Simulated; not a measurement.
**Charge state +1 of Y_Hf in HfO2 (P2_1/c)**

Wanted: the geometry of Y_Hf at charge +1 in HfO2 (P2_1/c), and the states that it brings. We take a cell of 96 host atoms with 1 Hf taken out and 1 Y put in.

Main program and level: unnamed code; plane-wave PAW DFT, r2SCAN; relaxation and single points of a defect supercell at fixed charge in a uniform background.

## (1) Starting point

The cell holds 96 atoms: 31 Hf, 64 O and 1 Y. Its edges and angles: a = 10.229 Å, b = 10.363 Å, c = 10.593 Å, α = 90.0°, β = 99.5°, γ = 90.0°. It derives from HfO2 (space group P2_1/c). Nearest the centre at fractional (0.638, 0.521, 0.604): Y88 at 0.00 Å, O93 at 2.04 Å, O22 at 2.05 Å, O68 at 2.14 Å, O84 at 2.14 Å, O91 at 2.16 Å, O53 at 2.24 Å, O90 at 2.25 Å. The cell carries charge +1.

The host's dielectric constants go in as inputs: principal values (4.68, 5.06, 5.10) for the electrons alone, principal values (15.30, 19.46, 21.76) with the ions, computed on the host (DFPT, PBEsol, on the r2SCAN cell), and a cell off the functional's own equilibrium shifts the ionic part.

The cell's shortest repeat is 10.2 Å.

The run is spin-polarised, with the moment locked to 2 μB.

## (2) Relaxing the atoms, r2SCAN

Each atom starts 0.05 Å or so off its site in a random direction. Forces are taken at one point at (¼, ¼, ¼). The cell holds 1 electron fewer than the neutral one, with a uniform background that keeps it neutral on the whole. The moment is locked at 2 μB to get this spin state; other moments, where tried, are runs of their own.

qp1_M2.relax/input.yaml

```yaml
crystal:
  lattice:
    - [10.22945049, 0.0, 0.00878192]
    - [0.0, 10.36262867, 0.0]
    - [-1.7504376, 0.0, 10.44767514]
  atoms:
    - { symbol: Hf, position: [0.13808867, 0.22908642, 0.35413071] }
    - { symbol: Hf, position: [0.36191133, 0.47908642, 0.39586929] }
    - { symbol: Hf, position: [0.36191133, 0.27091358, 0.14586929] }
    - { symbol: Hf, position: [0.13808867, 0.02091358, 0.10413071] }
    - { symbol: O, position: [0.22399849, 0.37118579, 0.48921096] }
    - { symbol: O, position: [0.27600151, 0.12118579, 0.26078904] }
    - { symbol: O, position: [0.27600151, 0.12881421, 0.01078904] }
    - { symbol: O, position: [0.22399849, 0.37881421, 0.23921096] }
    - { symbol: O, position: [0.03497133, 0.16673768, 0.17213161] }
    - { symbol: O, position: [0.46502867, 0.41673768, 0.07786839] }
    - { symbol: O, position: [0.46502867, 0.33326232, 0.32786839] }
    - { symbol: O, position: [0.03497133, 0.08326232, 0.42213161] }
    - { symbol: Hf, position: [0.13808867, 0.22908642, 0.85413071] }
    - { symbol: Hf, position: [0.36191133, 0.47908642, 0.89586929] }
    - { symbol: Hf, position: [0.36191133, 0.27091358, 0.64586929] }
    - { symbol: Hf, position: [0.13808867, 0.02091358, 0.60413071] }
    - { symbol: O, position: [0.22399849, 0.37118579, 0.98921096] }
    - { symbol: O, position: [0.27600151, 0.12118579, 0.76078904] }
    - { symbol: O, position: [0.27600151, 0.12881421, 0.51078904] }
    - { symbol: O, position: [0.22399849, 0.37881421, 0.73921096] }
    - { symbol: O, position: [0.03497133, 0.16673768, 0.67213161] }
    - { symbol: O, position: [0.46502867, 0.41673768, 0.57786839] }
    - { symbol: O, position: [0.46502867, 0.33326232, 0.82786839] }
    - { symbol: O, position: [0.03497133, 0.08326232, 0.92213161] }
    - { symbol: Hf, position: [0.13808867, 0.72908642, 0.35413071] }
    - { symbol: Hf, position: [0.36191133, 0.97908642, 0.39586929] }
    - { symbol: Hf, position: [0.36191133, 0.77091358, 0.14586929] }
    - { symbol: Hf, position: [0.13808867, 0.52091358, 0.10413071] }
    - { symbol: O, position: [0.22399849, 0.87118579, 0.48921096] }
    - { symbol: O, position: [0.27600151, 0.62118579, 0.26078904] }
    - { symbol: O, position: [0.27600151, 0.62881421, 0.01078904] }
    - { symbol: O, position: [0.22399849, 0.87881421, 0.23921096] }
    - { symbol: O, position: [0.03497133, 0.66673768, 0.17213161] }
    - { symbol: O, position: [0.46502867, 0.91673768, 0.07786839] }
    - { symbol: O, position: [0.46502867, 0.83326232, 0.32786839] }
    - { symbol: O, position: [0.03497133, 0.58326232, 0.42213161] }
    - { symbol: Hf, position: [0.13808867, 0.72908642, 0.85413071] }
    - { symbol: Hf, position: [0.36191133, 0.97908642, 0.89586929] }
    - { symbol: Hf, position: [0.36191133, 0.77091358, 0.64586929] }
    - { symbol: Hf, position: [0.13808867, 0.52091358, 0.60413071] }
    - { symbol: O, position: [0.22399849, 0.87118579, 0.98921096] }
    - { symbol: O, position: [0.27600151, 0.62118579, 0.76078904] }
    - { symbol: O, position: [0.27600151, 0.62881421, 0.51078904] }
    - { symbol: O, position: [0.22399849, 0.87881421, 0.73921096] }
    - { symbol: O, position: [0.03497133, 0.66673768, 0.67213161] }
    - { symbol: O, position: [0.46502867, 0.91673768, 0.57786839] }
[... 2 lines left out ...]
    - { symbol: Hf, position: [0.63808867, 0.22908642, 0.35413071] }
    - { symbol: Hf, position: [0.86191133, 0.47908642, 0.39586929] }
    - { symbol: Hf, position: [0.86191133, 0.27091358, 0.14586929] }
    - { symbol: Hf, position: [0.63808867, 0.02091358, 0.10413071] }
[... 8 lines left out ...]
    - { symbol: Hf, position: [0.63808867, 0.22908642, 0.85413071] }
    - { symbol: Hf, position: [0.86191133, 0.47908642, 0.89586929] }
    - { symbol: Hf, position: [0.86191133, 0.27091358, 0.64586929] }
    - { symbol: Hf, position: [0.63808867, 0.02091358, 0.60413071] }
[... 8 lines left out ...]
    - { symbol: Hf, position: [0.63808867, 0.72908642, 0.35413071] }
    - { symbol: Hf, position: [0.86191133, 0.97908642, 0.39586929] }
    - { symbol: Hf, position: [0.86191133, 0.77091358, 0.14586929] }
    - { symbol: Hf, position: [0.63808867, 0.52091358, 0.10413071] }
[... 8 lines left out ...]
    - { symbol: Hf, position: [0.63808867, 0.72908642, 0.85413071] }
    - { symbol: Hf, position: [0.86191133, 0.97908642, 0.89586929] }
    - { symbol: Hf, position: [0.86191133, 0.77091358, 0.64586929] }
    - { symbol: "Y", position: [0.63808867, 0.52091358, 0.60413071] }
    - { symbol: O, position: [0.72399849, 0.87118579, 0.98921096] }
    - { symbol: O, position: [0.77600151, 0.62118579, 0.76078904] }
    - { symbol: O, position: [0.77600151, 0.62881421, 0.51078904] }
    - { symbol: O, position: [0.72399849, 0.87881421, 0.73921096] }
    - { symbol: O, position: [0.53497133, 0.66673768, 0.67213161] }
    - { symbol: O, position: [0.96502867, 0.91673768, 0.57786839] }
    - { symbol: O, position: [0.96502867, 0.83326232, 0.82786839] }
    - { symbol: O, position: [0.53497133, 0.58326232, 0.92213161] }
  host:
    repeats: [2, 2, 2]
    atoms:
      - { symbol: Hf, position: [0.27617734, 0.45817284, 0.70826142] }
      - { symbol: Hf, position: [0.72382266, 0.95817284, 0.79173858] }
      # ... 10 more atoms of the perfect host
total_charge: 1
basis:
  ecutwfc: 500
  xc_grid: 2
hamiltonian:
  xc: r2scan
  pseudopotentials: { kind: paw, paw: { folder: soft_1 } }
kpoints:
  mp_grid: { grid: [1, 1, 1], shift: [0.25, 0.25, 0.25] }
magnetization:
  spin_polarized: true
  initial_magnetization: 2
  spin_locking: { lock_magnetization: hard }
scf:
  occupations: { method: fixed }
  max_iter: 80
output:
  forces: true
  charged_corrections:
    epsilon: [[5.04, 0.0, 0.14], [0.0, 5.06, 0.0], [0.14, 0.0, 4.74]]
    static_epsilon: [[21.35, 0.0, 1.58], [0.0, 19.46, 0.0], [1.58, 0.0, 15.71]]
    defect_position: [0.638089, 0.520914, 0.604131]
relax:
  f_tol: 0.02
  max_steps: 80
  random_displacement: { amplitude: 0.05, seed: 9813 }
checkpoint:
  write: "../qp1_M2.relax.run"
  compress: false
  write_wavefunctions: true
  write_every: 100000
```

Launch:

```bash
dft run input.yaml --threads 32 --pin off --max-ram 56524MiB --backend cuda --events-out ev --progress --plain --runs-dir out --max-vram 78GiB
```

Numbers of over 12 decimals in the logs are rounded to 6 here.

Log:

```text
[... repeated set-up lines and file paths are left out, and long positions are rounded to six places ...]
Warning: This run holds its total moment fixed (magnetization.spin_locking.lock_magnetization: hard) and mixes its density by anderson or broyden (scf.mixing.algorithm, typed or taken by auto). [...]
Engine: dft, aarch64-unknown-linux-gnu
Pseudopotentials: kind: paw
Pseudopotential: Hf, paw, valence charge 26, recommended cutoff 500 eV (meta_gga), soft_1/Hf.paw
Pseudopotential: O, paw, valence charge 6, recommended cutoff 500 eV (meta_gga), soft_1/O.paw
Pseudopotential: Y, paw, valence charge 11, recommended cutoff 500 eV (meta_gga), soft_1/Y.paw
Functional definition: r2SCAN
  parameter k0 = 0.174
  parameter k1 = 0.065
  parameter a1 = 4.9479
  exchange = r2scan_x(k0 = k0, k1 = k1, a1 = a1)
  correlation = r2scan_c
[...]
Crystal: 96 atoms, lattice volume = 1107.655 Å³
Basis set: ecut = 500 eV, 28081 PW (Γ), exchange–correlation on 150×160×160 points (8 copies of the dense FFT grid, shifted against one another)
Bands: 722, of which v1, the nominal top of the filled ones, is band 600 counted from 1 (599 counted from 0)
Symmetry: 1 space group operations
k-points: 1
Non-local potential: Hf, projectors of the file, l = 0: 3, l = 1: 2, l = 2: 2, l = 3: 3
Non-local potential: O, projectors of the file, l = 0: 2, l = 1: 2, l = 2: 1
Non-local potential: Y, projectors of the file, l = 0: 3, l = 1: 2, l = 2: 2, l = 3: 1
PAW form: soft (Blöchl's): semilocal exchange-correlation on the pseudo side does not see the compensation charge
PAW frozen core: Hf, regenerated for the run's functional (the file was generated under x = pbe(κ = 0.804, μ = 0.219515), c = pbe(β = 0.066725))
PAW frozen core: O, regenerated for the run's functional (the file was generated under x = pbe(κ = 0.804, μ = 0.219515), c = pbe(β = 0.066725))
PAW frozen core: Y, regenerated for the run's functional (the file was generated under x = pbe(κ = 0.804, μ = 0.219515), c = pbe(β = 0.066725))
PAW one-centre angular grid: Hf, 974 points (default); XC on 224 Gauss nodes
PAW one-centre angular grid: O, 302 points (default); XC on 160 Gauss nodes
PAW one-centre angular grid: Y, 590 points (default); XC on 160 Gauss nodes
Initial density: superposition of atomic densities (chi_scale 0.1, normalization cell, long waves kept (reshape's long-wave potential 0.14 eV rms))
Starting moments: Σ|m| = 2 μB on 96 of 96 sites
Initial wavefunctions: pseudopotential atomic-orbital guess
[...]
Functional: x = r2scan, c = r2scan; τ floored in thin density (d = 2e-4 eV/Å³)
SCF iter   1: F=—  HF=-528215.719168 eV  |F-HF|=—  |Δ(HF+E_count)|=         —  Δρ=4.83e-2 (↑4.53e-2 ↓4.83e-2)  dr2=7.80e1  dr2_τ=1.31e0  dr2_m=2.28e-1  M=2.000 μB ∫|m|=2.154 μB  β_m=1.20  ethr=3.10e-3  ⟨swp⟩=4.0  Hψ=3905  notcnv=0  defer=228
preconditioner: auto → Resta (q_TF=auto, 2.765 Å⁻¹)  ε∞=4.5  [insulator: Δε(μ)=0.245 eV  Ē_g=20.085 eV  n_scr=410 (ndim 8)  ℏωp=37.6 eV  f_vac=0.007  ε∞_Penn≈4.5]
spin=Collinear: Resta preconditioning applied to the charge; magnetization (m = ρ↑ − ρ↓) channel mixes plain (no charge-response kernel on spin).
SCF iter   2: F=—  HF=-528206.057712 eV  |F-HF|=—  |Δ(HF+E_count)|=    9.66e0  Δρ=3.21e-2 (↑3.21e-2 ↓3.20e-2)  dr2=3.79e1  dr2_τ=4.61e-1  dr2_m=1.36e-2  M=2.000 μB ∫|m|=2.458 μB  β_m=1.20  ethr=3.10e-3  ⟨swp⟩=2.0  Hψ=2429  notcnv=0  defer=235  κ⁻¹=1.0e0(r=1)
[...]
SCF 1 converged in 17 iterations: F = -528201.602185 eV  dr2 = 2.85e-6
[...]
SCF 2 converged in 11 iterations: F = -528203.925752 eV  dr2 = 3.15e-5
[...]
SCF 3 converged in 10 iterations: F = -528204.523672 eV  dr2 = 2.40e-5
[...]
SCF 4 converged in 10 iterations: F = -528204.545997 eV  dr2 = 1.45e-6
[...]
SCF 5 converged in 9 iterations: F = -528204.548777 eV  dr2 = 4.93e-7
[...]
SCF 6 converged in 11 iterations: F = -528204.548856 eV  dr2 = 2.43e-8
[...]
SCF 7 converged in 9 iterations: F = -528204.549202 eV  dr2 = 1.11e-7
[...]
SCF 8 converged in 8 iterations: F = -528204.549451 eV  dr2 = 5.20e-8
[...]
SCF 9 converged in 2 iterations: F = -528204.549451 eV  dr2 = 3.00e-8
[...]
- { symbol: Hf, position: [0.360302, 0.770963, 0.646884] }
    - { symbol: Hf, position: [0.139271, 0.519633, 0.603889] }
    - { symbol: O, position: [0.224064, 0.871271, 0.990466] }
    - { symbol: O, position: [0.275810, 0.620907, 0.760488] }
    - { symbol: O, position: [0.275076, 0.629248, 0.509895] }
    - { symbol: O, position: [0.222660, 0.878806, 0.740206] }
    - { symbol: O, position: [0.034707, 0.665682, 0.672516] }
    - { symbol: O, position: [0.463573, 0.918443, 0.578689] }
    - { symbol: O, position: [0.463831, 0.835130, 0.831236] }
    - { symbol: O, position: [0.034988, 0.584628, 0.922979] }
    - { symbol: Hf, position: [0.639730, 0.228462, 0.354308] }
    - { symbol: Hf, position: [0.860722, 0.480056, 0.395719] }
    - { symbol: Hf, position: [0.860471, 0.270765, 0.145916] }
    - { symbol: Hf, position: [0.638723, 0.020524, 0.104126] }
    - { symbol: O, position: [0.731256, 0.364039, 0.486747] }
    - { symbol: O, position: [0.775997, 0.120914, 0.260689] }
    - { symbol: O, position: [0.775960, 0.128829, 0.010513] }
    - { symbol: O, position: [0.723428, 0.378636, 0.238968] }
    - { symbol: O, position: [0.534657, 0.166148, 0.171698] }
    - { symbol: O, position: [0.966870, 0.414704, 0.077321] }
    - { symbol: O, position: [0.965148, 0.334188, 0.326503] }
    - { symbol: O, position: [0.533534, 0.084632, 0.422583] }
    - { symbol: Hf, position: [0.639860, 0.229658, 0.854601] }
    - { symbol: Hf, position: [0.861328, 0.479462, 0.896009] }
    - { symbol: Hf, position: [0.862744, 0.268692, 0.646310] }
    - { symbol: Hf, position: [0.638950, 0.019855, 0.605004] }
    - { symbol: O, position: [0.724193, 0.371570, 0.991477] }
    - { symbol: O, position: [0.776793, 0.119029, 0.760815] }
    - { symbol: O, position: [0.776207, 0.125177, 0.511571] }
    - { symbol: O, position: [0.732347, 0.370545, 0.747442] }
    - { symbol: O, position: [0.534900, 0.166343, 0.672530] }
    - { symbol: O, position: [0.965962, 0.416821, 0.579268] }
    - { symbol: O, position: [0.971290, 0.336277, 0.827957] }
    - { symbol: O, position: [0.534131, 0.083642, 0.922751] }
    - { symbol: Hf, position: [0.639194, 0.728903, 0.353724] }
    - { symbol: Hf, position: [0.860047, 0.978454, 0.396470] }
    - { symbol: Hf, position: [0.860408, 0.769804, 0.145571] }
    - { symbol: Hf, position: [0.639081, 0.520348, 0.103964] }
    - { symbol: O, position: [0.721911, 0.871833, 0.490105] }
    - { symbol: O, position: [0.775270, 0.620439, 0.258188] }
    - { symbol: O, position: [0.775647, 0.628348, 0.011163] }
    - { symbol: O, position: [0.724024, 0.878781, 0.239617] }
    - { symbol: O, position: [0.534961, 0.668639, 0.168772] }
    - { symbol: O, position: [0.966395, 0.914868, 0.077686] }
    - { symbol: O, position: [0.965142, 0.833612, 0.327470] }
    - { symbol: O, position: [0.527962, 0.586568, 0.411981] }
    - { symbol: Hf, position: [0.638172, 0.730560, 0.853947] }
    - { symbol: Hf, position: [0.861334, 0.978894, 0.895764] }
    - { symbol: Hf, position: [0.859879, 0.768284, 0.645420] }
    - { symbol: Y, position: [0.638898, 0.516524, 0.605293] }
    - { symbol: O, position: [0.724483, 0.871850, 0.990144] }
    - { symbol: O, position: [0.781624, 0.625427, 0.766302] }
    - { symbol: O, position: [0.781535, 0.633201, 0.503862] }
    - { symbol: O, position: [0.724247, 0.878818, 0.740169] }
    - { symbol: O, position: [0.532533, 0.676254, 0.675019] }
    - { symbol: O, position: [0.965650, 0.914050, 0.577259] }
    - { symbol: O, position: [0.967393, 0.835775, 0.827448] }
    - { symbol: O, position: [0.534824, 0.582936, 0.920663] }
```

Wall time 20 s (1 × NVIDIA GB200 with 32 threads of Arm Neoverse V2, shared host); peak memory 4.2 GiB.

The steps of the relaxation:

```csv
step,energy less that of the first step (eV),largest force component (eV/Å)
1,0.0000,2.8416
2,-2.3236,0.7375
3,-2.9215,0.2490
4,-2.9438,0.0873
5,-2.9466,0.0517
6,-2.9467,0.0363
7,-2.9470,0.0243
8,-2.9473,0.0069
```

The atoms that moved most (Å, from the sites as typed, ahead of the random displacement):

```csv
atom,dx,dy,dz,length
O68,0.072,-0.084,0.086,0.140
O22,-0.111,-0.045,-0.053,0.131
O84,-0.053,0.036,-0.106,0.124
O91,0.070,0.047,-0.072,0.111
O53,0.080,-0.073,-0.026,0.111
O93,-0.029,0.100,0.030,0.108
O90,0.049,0.045,0.058,0.088
O5,-0.076,-0.008,-0.013,0.078
```

The largest force component ends at 0.0069 eV/Å, within the tolerance of 0.02 eV/Å. The energy fell by 2.95 eV, counted from the randomly displaced start.

Neighbours of Y88 at the end:

```csv
atom,distance (Å)
O22,2.164
O93,2.176
O68,2.235
O84,2.290
O91,2.294
O53,2.314
O90,2.344
Hf2,3.348
```

[end of part 1 of 2]

[Logs are printed without paths, hosts, clocks, repeated set-up lines and the standing remarks that a program may print on its own settings, such as how far it seeks lower states.]

[Hosts, paths, dates, database ids (printed as entryN), source tags and the programs' standing remarks are cut or masked in the printed files.]

[A defect's name tells the site on which it was built; relaxed atoms can leave that site.]

[For some hosts the program warned that the k-mesh of the response run may be too coarse for force constants and the static dielectric constant; such warnings are not shown here.]
